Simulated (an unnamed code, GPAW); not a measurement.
# Optical spectrum of Au3IO (model structure), level by level

Settings are changed, step by step, from a base run on Au3IO (model structure). The structure is a model built here, which may or may not match a known phase. It was built so: All Ag replaced by Au and S replaced by O in the R3 structure of Ag3SI. The cell is first relaxed with the unnamed code.

Method: DFT, PBE, plane-wave PAW (GPAW data sets), scalar-relativistic, RPA, optical limit, in GPAW 26.7.0.

**1. Starting point**

It takes space group R3 (No. 146, trigonal). The conventional cell has a = 6.281 Å, b = 6.281 Å, c = 7.693 Å, α = 90.00°, β = 90.00°, γ = 120.00°. Nearest to Au lie 2 O at 2.30 to 2.32 Å and 4 Au at 2.75 to 2.84 Å and 4 I at 2.76 to 3.56 Å. I has 12 Au at 2.76 to 3.56 Å nearest. Nearest to O lie 6 Au at 2.30 to 2.32 Å. All Ag replaced by Au and S replaced by O in the R3 structure of Ag3SI. Farther neighbours and most contacts between anions are not listed.

**2. Relaxation**

The structure was built or cut out here, so it is relaxed before any spectrum is computed.

This step: DFT, PBE, plane-wave PAW, default files, scalar-relativistic, relaxation (unnamed code).

File input.yaml:

```yaml
crystal:
  lattice:
    - [3.1406024687, 1.8132276807, 2.56429118]
    - [-3.1406024687, 1.8132276807, 2.56429118]
    - [0.0, -3.6264553615, 2.56429118]
  atoms:
    - { symbol: Au, position: [0.8895, 0.0175, 0.53] }
    - { symbol: Au, position: [0.0175, 0.53, 0.8895] }
    - { symbol: Au, position: [0.53, 0.8895, 0.0175] }
    - { symbol: I, position: [0.5, 0.5, 0.5] }
    - { symbol: O, position: [0.0319, 0.0319, 0.0319] }
kpoints:
  mp_grid: { grid: [5, 5, 5] }
scf:
  occupations: { method: fermi_dirac, width: 0.05 }
hamiltonian:
  xc: pbe
output:
  forces: true
  stress: true
relax:
  f_tol: 0.02
  max_steps: 50
  cell: {}
```

Launch:

```bash
> dft run input.yaml --threads 1 --pin off --max-ram 4096MiB --backend cpu --events-out ev --progress --plain --runs-dir out
```

Numbers of over 12 decimals in the logs are rounded to 6 here.

The program printed:

```text
Engine: dft, aarch64-unknown-linux-gnu
Pseudopotentials: kind: paw
Pseudopotential: Au, paw, valence charge 19, recommended cutoff 420 eV (normal), Au.paw
Pseudopotential: I, paw, valence charge 17, recommended cutoff 420 eV (normal), I.paw
Pseudopotential: O, paw, valence charge 6, recommended cutoff 420 eV (normal), O.paw
Functional definition: PBE
  parameter kappa = 0.804
[...]
cell:  # Å, volume = 119.6172 Å³
    - [3.686558, 2.128435, 2.540744]
    - [-3.686558, 2.128435, 2.540744]
    - [-4.563231536113279e-18, -4.256870, 2.540744]
  atoms:
    - { symbol: Au, position: [0.918439, -0.081565, 0.366849] }
    - { symbol: Au, position: [-0.081565, 0.366849, 0.918439] }
    - { symbol: Au, position: [0.366849, 0.918439, -0.081565] }
    - { symbol: I, position: [0.593294, 0.593294, 0.593294] }
    - { symbol: O, position: [0.171883, 0.171883, 0.171883] }
[key lines of the parts left out:]
SCF converged after 6 iterations
Free energy (F): -47525.562029 eV
Fermi energy:    10.763544 eV
P = ⅓ Tr σ = 0.0306 GPa (0.306 kbar)
```

It took 4.1 min on 1 thread of Arm Neoverse V2, shared host; peak memory 0.4 GiB.

The steps of the relaxation (22 of 32):

```csv
step,energy less that of the first step (eV),largest force component (eV/Å),pressure (GPa),volume (Å³)
1,0.0000,1.8692,20.57,87.62
2,-0.9947,0.5065,0.36,100.30
4,-1.1080,0.3634,0.08,100.06
5,-1.1684,0.2644,0.98,99.76
7,-1.2207,0.1153,-1.78,104.64
8,-1.2394,0.2469,0.08,103.13
10,-1.3363,0.4563,0.44,100.34
11,-1.5658,0.7959,-0.34,99.72
13,-1.8755,0.4293,0.03,98.86
14,-1.6355,1.7210,6.10,95.82
16,-1.9090,0.1970,1.59,99.18
17,-1.9191,0.1425,1.39,99.89
19,-2.1653,0.6450,1.63,107.02
20,-2.4964,0.1749,1.59,111.91
22,-2.5620,0.2510,-0.31,115.88
23,-2.5903,0.1699,0.49,115.84
25,-2.6049,0.0089,0.01,114.93
26*,-2.7472,0.0027,1.76,114.93
28,-2.7902,0.0391,-0.10,119.96
29,-2.7906,0.0113,-0.02,119.84
31,-2.7972,0.0088,0.03,119.62
32*,-2.7969,0.0088,0.03,119.62
```

Relaxation steps marked * repeat the geometry before them on a plane-wave basis chosen anew for their cell, so energy and pressure can jump there. Other such steps can lie between the rows shown. Relaxation steps 14, 21 were tried and not accepted.

Forces are held to the 3 operations that the run works with; a distortion that breaks them can't arise in this run.

```csv
cell as run,before,after,change
a (Å),4.441,4.957,+11.6 %
b (Å),4.441,4.957,+11.6 %
c (Å),4.441,4.957,+11.6 %
α (°),90.00,96.08,+6.8 %
β (°),90.00,96.08,+6.8 %
γ (°),90.00,96.08,+6.8 %
volume (Å³/atom),17.52,23.92,+36.5 %
```

The atoms that moved most (Å, as changes of fractional coordinates times the final cell):

```csv
atom,dx,dy,dz,length
O5,0.000,0.000,1.067,1.067
Au2,0.236,-0.681,-0.593,0.933
Au3,-0.708,0.136,-0.593,0.933
Au1,0.472,0.545,-0.593,0.933
I4,0.000,0.000,0.711,0.711
```

Final coordinates:

```
Au I O
1.0
     3.68656    2.12844    2.54074
    -3.68656    2.12844    2.54074
     0.00000   -4.25687    2.54074
Au I O
3 1 1
Direct
  0.91844 0.91844 0.36685
  0.91844 0.36685 0.91844
  0.36685 0.91844 0.91844
  0.59329 0.59329 0.59329
  0.17188 0.17188 0.17188
```

The relaxation ends with a largest force component of 0.0088 eV/Å and a pressure of 0.03 GPa.

**3. Ground state**

First the ground state: is it a metal or has it a gap?

This step: DFT, PBE, plane-wave PAW (GPAW data sets), scalar-relativistic, ground state (GPAW 26.7.0).

File gs.py:

```python
from ase import Atoms
from ase.dft.bandgap import bandgap
from gpaw import GPAW, PW, FermiDirac

atoms = Atoms(['Au', 'Au', 'Au', 'I', 'O'],
              cell=[[3.686557802666, 2.128435139736, 2.540744092314],
                    [-3.686557802666, 2.128435139736, 2.540744092314],
                    [0.000000000000, -4.256870279522, 2.540744092272]],
              scaled_positions=[[0.918437055650, 0.918437055650, 0.366848885800],
                                [0.918437055650, 0.366848885800, 0.918437055650],
                                [0.366848885800, 0.918437055650, 0.918437055650],
                                [0.593294274100, 0.593294274100, 0.593294274100],
                                [0.171882728900, 0.171882728900, 0.171882728900]],
              pbc=[True, True, True])
atoms.calc = GPAW(mode=PW(400), xc='PBE', kpts={'size': (5, 5, 5), 'gamma': True},
                  occupations=FermiDirac(0.05), maxiter=150, txt='gs.txt')
print('energy (eV)', atoms.get_potential_energy())
print('Fermi level (eV)', atoms.calc.get_fermi_level())
print('valence electrons', atoms.calc.get_number_of_electrons())
print('gap (eV)', bandgap(atoms.calc, output=None)[0])
print('direct gap (eV)', bandgap(atoms.calc, direct=True, output=None)[0])
atoms.calc.write('gs.gpw')
```

Launch:

```bash
> OMP_NUM_THREADS=1 python gs.py
```

The program printed:

```text
__  _  _
 | _ |_)|_||  |
 |__||  | ||/\| - 26.7.0

Versions:
  Python: 3.12.14
  ASE:    3.29.0
  Numpy:  2.5.5
  Scipy:  1.18.1
  Libxc:  7.0.0

Input parameters:
  mode=PW(ecut=400.0),
  kpts=MonkhorstPack(size=(5, 5, 5), gamma=True),
  maxiter=150,
  occupations=Occupations(name='fermi-dirac', width=0.05, fixmagmom=False),
  xc=XC(name='PBE')

Diagonalizing LCAO Hamiltonian
Converting LCAO to pw mode

[...]
|         15 |         2.079 |     2.000 |
|         16 |         2.216 |     2.000 |
[...]
|         30 |        13.661 |     0.000 |
|         31 |        14.515 |     0.000 |

Gap: 1.362 eV
Transition (v -> c):
  (s=0, k=0, n=22, [0.00, 0.00, 0.00]) -> (s=0, k=0, n=23, [0.00, 0.00, 0.00])
No difference between direct/indirect transitions

--- standard output ---
energy (eV) -13.782626
Fermi level (eV) 5.238551
valence electrons 46.0
gap (eV) 1.362192
direct gap (eV) 1.362192
[key lines of the parts left out:]
Converged in 10 steps
Free energy:     -13.782626
dipole moment: (-0.000000, -0.000000, 29.804191)  # |e|*Ang
```

This step gave:

| Property | Result |
| --- | --- |
| energy | -13.78 eV |
| Fermi energy | 5.239 eV |
| gap on the k-mesh | 1.362 eV |
| direct gap on the mesh | 1.362 eV |
| electrons | 46 |

There is a gap, 1.36 eV on this mesh (points off the mesh can give less), so no carriers' term is needed.

**4. Bands for the response**

The response needs many more empty bands than the density does.

This step: DFT, PBE, plane-wave PAW (GPAW data sets), scalar-relativistic, bands at fixed density (GPAW 26.7.0).

File nscf.py:

```python
from ase.dft.bandgap import bandgap
from gpaw import GPAW, FermiDirac

calc = GPAW('gs.gpw').fixed_density(kpts={'size': (6, 6, 6), 'gamma': True}, nbands=69, convergence={'bands': 63},
                                    occupations=FermiDirac(0.001), txt='nscf.txt')
print('gap (eV)', bandgap(calc, output=None)[0])
print('direct gap (eV)', bandgap(calc, direct=True, output=None)[0])
print('top band over the Fermi level (eV)', min(calc.get_eigenvalues(kpt=k)[62] for k in range(len(calc.get_ibz_k_points()))) - calc.get_fermi_level())
calc.write('full.gpw', mode='all')
```

Launch:

```bash
> OMP_NUM_THREADS=1 python nscf.py
```

The program printed:

```text
Diagonalizing LCAO Hamiltonian
Converting LCAO to pw mode
convergence criteria:
- Maximum integral of absolute [eigenst]ate change: 4e-08 eV^2 / valence electron
maximum number of iterations: 150

SCF iterations
|iter     |      energy | eigst |  dens |
|iter:   1||             | +3.12 |       |
|iter:   2||             | +1.94 |       |
|iter:   3||             | +0.81 |       |
[...]
|iter:  14||             | -6.42 |       |
|iter:  15||             | -6.94 |       |
|iter:  16||             | -7.42c|       |
SCF steps: 16
  __  _  _
 | _ |_)|_||  |
 |__||  | ||/\| - 26.7.0

Versions:
  Python: 3.12.14
  ASE:    3.29.0
  Numpy:  2.5.5
  Scipy:  1.18.1
  Libxc:  7.0.0

Input parameters:
  mode=PW(ecut=400.0),
  convergence={'bands': 63},
  gpts=array([24, 24, 24]),
  kpts=MonkhorstPack(size=(6, 6, 6), gamma=True),
  maxiter=150,
  nbands=69,
  occupations=Occupations(name='fermi-dirac', width=0.001, fixmagmom=False),
  parallel={},
  xc=XC(name='PBE')

--- standard output ---
gap (eV) 1.301823
direct gap (eV) 1.362192
top band over the Fermi level (eV) 24.509699
```

Read-outs, printed or worked out from the files:

```
gap on the k-mesh : 1.302 eV
```

**5. Dielectric function, RPA**

Local fields let the induced charge screen the field inside the cell, which as a rule lowers ε, most along directions where the density is uneven.

This step: DFT, PBE, plane-wave PAW (GPAW data sets), scalar-relativistic, RPA, optical limit (GPAW 26.7.0).

File df.py:

```python
from gpaw.response.df import DielectricFunction

df = DielectricFunction('full.gpw', frequencies={'type': 'nonlinear', 'domega0': 0.03, 'omega2': 8},
                        ecut=30,
                        eta=0.05,
                        nbands=63,
                        txt='df.txt')
for direction in ['x', 'z']:
    df.get_dielectric_function(xc='RPA', direction=direction, filename=f'df_{direction}.csv')
```

Launch:

```bash
> OMP_NUM_THREADS=1 python df.py
```

The program printed:

```text
Using integrator: PointIntegrator
NonLinearFrequencyDescriptor(from 0.000 to 45.181 eV, 452 points)
Nonperiodic BCs:  [False False False]
Using integrator: PointIntegrator
NonLinearFrequencyDescriptor(from 0.000 to 45.181 eV, 452 points)
Nonperiodic BCs:  [False False False]

Calculating chi0 body with:
    Ground state adapter containing:
    Number of spins: 1
    Number of kpoints: 216
    Number of irreducible kpoints: 32
    Number of completely occupied states: 23
    Number of partially occupied states: 23

    Linear response parametrization:
    q_c: [0.0, 0.0, 0.0]
[...]
Calculating chi0 optical extensions with:
    Ground state adapter containing:
    Number of spins: 1
    Number of kpoints: 216
    Number of irreducible kpoints: 32
    Number of completely occupied states: 23
    Number of partially occupied states: 23

    Linear response parametrization:
    Number of frequency points: 452
    Planewave cutoff: 30.0
    Number of bands: 63
    Number of planewaves: 45
    Broadening (eta): 0.05
Integrating chi0 head and wings.

Symmetries of q_c:
    Direct symmetries (Uq -> q): 6
    Indirect symmetries (TUq -> q): 6
In total 12 allowed symmetries.

32 groups of equivalent kpoints. 85.185185% reduction.

Integral kind: spectral function wings
```

This step gave:

| Quantity | Value |
| --- | --- |
| electronic dielectric constant ε∞, mean over x, y and z (by symmetry where fewer were run) | 7.639 |

The Im ε has structure finer than the step of the table below, so its rows give means over 0.5 eV, whole bins alone (the curve runs from 0 to 19.9 eV). Peaks (eV: height): E ∥ x 1.95: 4.61, 2.36: 5.44, 3.14: 13.1, 3.89: 11.7, 4.52: 9.70, 6.33: 5.66; E ∥ z 1.95: 3.78, 2.36: 7.86, 2.66: 7.88, 3.22: 13.3, 3.59: 11.4, 4.42: 8.83, 5.03: 6.77.

Sum at mesh points, not converged in k; values under the direct gap are tails of Lorentzian lines. Im ε against photon energy; means over each step:

```csv
photon energy (eV),E ∥ x,E ∥ z
0.5,0.0310,0.0287
1.0,0.0856,0.0780
1.5,0.582,0.536
2.0,3.10,2.50
2.5,4.65,6.37
3.0,8.27,7.43
3.5,9.40,10.1
4.0,9.85,5.11
4.5,8.73,7.23
5.0,7.25,5.26
5.5,5.40,3.22
6.0,4.57,2.95
6.5,4.59,2.89
7.0,3.64,2.26
7.5,3.98,1.88
8.0,3.53,2.02
8.5,2.41,1.76
9.0,2.24,1.74
9.5,1.70,2.00
10.0,1.52,2.10
10.5,1.41,1.69
11.0,1.38,1.56
11.5,1.34,1.53
12.0,1.26,1.51
12.5,1.30,1.67
13.0,1.12,1.49
13.5,1.12,1.43
14.0,1.15,1.34
14.5,1.13,1.29
15.0,1.05,1.29
15.5,0.908,1.12
16.0,0.749,0.924
16.5,0.796,0.997
17.0,0.726,1.04
17.5,0.708,1.11
18.0,0.716,0.977
18.5,0.775,0.849
19.0,0.707,0.902
19.5,0.655,0.747
```

**6. Local-field cutoff, 130 eV**

The size of the dielectric matrix is changed.

File df.py:

```python
from gpaw.response.df import DielectricFunction

df = DielectricFunction('full.gpw', frequencies={'type': 'nonlinear', 'domega0': 0.03, 'omega2': 8},
                        ecut=130,
                        eta=0.05,
                        nbands=63,
                        txt='df.txt')
for direction in ['z']:
    df.get_dielectric_function(xc='RPA', direction=direction, filename=f'df_{direction}.csv')
```

Launch:

```bash
> OMP_NUM_THREADS=1 python df.py
```

The program printed:

```text
Using integrator: PointIntegrator
NonLinearFrequencyDescriptor(from 0.000 to 45.181 eV, 452 points)
Nonperiodic BCs:  [False False False]
Using integrator: PointIntegrator
NonLinearFrequencyDescriptor(from 0.000 to 45.181 eV, 452 points)
Nonperiodic BCs:  [False False False]

Calculating chi0 body with:
    Ground state adapter containing:
    Number of spins: 1
    Number of kpoints: 216
    Number of irreducible kpoints: 32
    Number of completely occupied states: 23
    Number of partially occupied states: 23

    Linear response parametrization:
    q_c: [0.0, 0.0, 0.0]
[...]
Calculating chi0 optical extensions with:
    Ground state adapter containing:
    Number of spins: 1
    Number of kpoints: 216
    Number of irreducible kpoints: 32
    Number of completely occupied states: 23
    Number of partially occupied states: 23

    Linear response parametrization:
    Number of frequency points: 452
    Planewave cutoff: 130.0
    Number of bands: 63
    Number of planewaves: 401
    Broadening (eta): 0.05
Integrating chi0 head and wings.

Symmetries of q_c:
    Direct symmetries (Uq -> q): 6
    Indirect symmetries (TUq -> q): 6
In total 12 allowed symmetries.

32 groups of equivalent kpoints. 85.185185% reduction.

Integral kind: spectral function wings
```

Read-outs, printed or worked out from the files:

- electronic dielectric constant ε∞ along z: 6.890

The Im ε has structure finer than the step of the table below, so its rows give means over 0.5 eV, whole bins alone (the curve runs from 0 to 19.9 eV). Peaks (eV: height): base run 1.95: 3.78, 2.36: 7.86, 2.66: 7.88, 3.22: 13.3, 3.59: 11.4, 4.42: 8.83, 5.03: 6.77; local-field cutoff, 130 eV 1.95: 3.68, 2.36: 7.36, 2.66: 7.60, 3.22: 13.0, 3.59: 11.2, 4.42: 8.61, 5.08: 6.69.

The runs together. Im ε against photon energy; means over each step:

```csv
photon energy (eV),base run,"local-field cutoff, 130 eV"
0.5,0.0287,0.0276
1.0,0.0780,0.0749
1.5,0.536,0.509
2.0,2.50,2.41
2.5,6.37,6.04
3.0,7.43,7.00
3.5,10.1,9.89
4.0,5.11,5.05
4.5,7.23,7.16
5.0,5.26,5.25
5.5,3.22,3.24
6.0,2.95,2.94
6.5,2.89,2.89
7.0,2.26,2.30
7.5,1.88,1.90
8.0,2.02,2.03
8.5,1.76,1.79
9.0,1.74,1.72
9.5,2.00,2.01
10.0,2.10,2.15
10.5,1.69,1.73
11.0,1.56,1.55
11.5,1.53,1.52
12.0,1.51,1.50
12.5,1.67,1.65
13.0,1.49,1.48
13.5,1.43,1.40
14.0,1.34,1.33
14.5,1.29,1.27
15.0,1.29,1.27
15.5,1.12,1.12
16.0,0.924,0.916
16.5,0.997,0.986
17.0,1.04,1.02
17.5,1.11,1.10
18.0,0.977,0.977
18.5,0.849,0.834
19.0,0.902,0.890
19.5,0.747,0.740
```

ε∞ along z goes from 7.02 to 6.89.

**7. ALDA kernel**

The adiabatic LDA kernel adds short-range exchange and correlation to the response; in crystals it binds no excitons.

This step: DFT, PBE, plane-wave PAW (GPAW data sets), scalar-relativistic, linear-response TDDFT with the ALDA kernel, optical limit (GPAW 26.7.0).

File df.py:

```python
from gpaw.response.df import DielectricFunction

df = DielectricFunction('full.gpw', frequencies={'type': 'nonlinear', 'domega0': 0.03, 'omega2': 8},
                        ecut=30,
                        eta=0.05,
                        nbands=63,
                        txt='df.txt')
for direction in ['x']:
    df.get_dielectric_function(xc='ALDA', direction=direction, filename=f'df_{direction}.csv')
```

Launch:

```bash
> OMP_NUM_THREADS=1 python df.py
```

The program printed:

```text
Using integrator: PointIntegrator
NonLinearFrequencyDescriptor(from 0.000 to 45.181 eV, 452 points)
Nonperiodic BCs:  [False False False]
Using integrator: PointIntegrator
NonLinearFrequencyDescriptor(from 0.000 to 45.181 eV, 452 points)
Nonperiodic BCs:  [False False False]

Calculating chi0 body with:
    Ground state adapter containing:
    Number of spins: 1
    Number of kpoints: 216
    Number of irreducible kpoints: 32
    Number of completely occupied states: 23
    Number of partially occupied states: 23

    Linear response parametrization:
    q_c: [0.0, 0.0, 0.0]
[...]
Calculating chi0 optical extensions with:
    Ground state adapter containing:
    Number of spins: 1
    Number of kpoints: 216
    Number of irreducible kpoints: 32
    Number of completely occupied states: 23
    Number of partially occupied states: 23

    Linear response parametrization:
    Number of frequency points: 452
    Planewave cutoff: 30.0
    Number of bands: 63
    Number of planewaves: 45
    Broadening (eta): 0.05
Integrating chi0 head and wings.

Symmetries of q_c:
    Direct symmetries (Uq -> q): 6
    Indirect symmetries (TUq -> q): 6
In total 12 allowed symmetries.

32 groups of equivalent kpoints. 85.185185% reduction.

Integral kind: spectral function wings
```

Read-outs, printed or worked out from the files:

- electronic dielectric constant ε∞ along x: 8.152

The Im ε has structure finer than the step of the table below, so its rows give means over 0.5 eV, whole bins alone (the curve runs from 0 to 19.9 eV). Peaks (eV: height): base run 1.95: 4.61, 2.36: 5.44, 3.14: 13.1, 3.89: 11.7, 4.52: 9.70, 6.33: 5.66; ALDA kernel 1.95: 4.74, 2.36: 5.61, 3.14: 13.6, 3.89: 12.0, 4.52: 9.91, 6.28: 5.82.

The runs together. Table of Im ε by photon energy; means over each step:

```csv
photon energy (eV),base run,ALDA kernel
0.5,0.0310,0.0320
1.0,0.0856,0.0884
1.5,0.582,0.601
2.0,3.10,3.20
2.5,4.65,4.80
3.0,8.27,8.60
3.5,9.40,9.70
4.0,9.85,10.1
4.5,8.73,8.95
5.0,7.25,7.45
5.5,5.40,5.55
6.0,4.57,4.71
6.5,4.59,4.71
7.0,3.64,3.75
7.5,3.98,4.17
8.0,3.53,3.63
8.5,2.41,2.48
9.0,2.24,2.30
9.5,1.70,1.74
10.0,1.52,1.58
10.5,1.41,1.48
11.0,1.38,1.45
11.5,1.34,1.39
12.0,1.26,1.31
12.5,1.30,1.36
13.0,1.12,1.17
13.5,1.12,1.18
14.0,1.15,1.22
14.5,1.13,1.20
15.0,1.05,1.09
15.5,0.908,0.937
16.0,0.749,0.779
16.5,0.796,0.825
17.0,0.726,0.749
17.5,0.708,0.748
18.0,0.716,0.755
18.5,0.775,0.793
19.0,0.707,0.716
19.5,0.655,0.658
```

ε∞ along x goes from 7.95 to 8.15.

[end of part 1 of 2]

[Machine, clock and banner lines and Python warnings are left out of the logs.]

[Logs are printed without paths, hosts, clocks, repeated set-up lines and the standing remarks that a program may print on its own settings, such as how far it seeks lower states.]

[Hosts, paths, dates, database ids (printed as entryN), source tags and the programs' standing remarks are cut or masked in the printed files.]
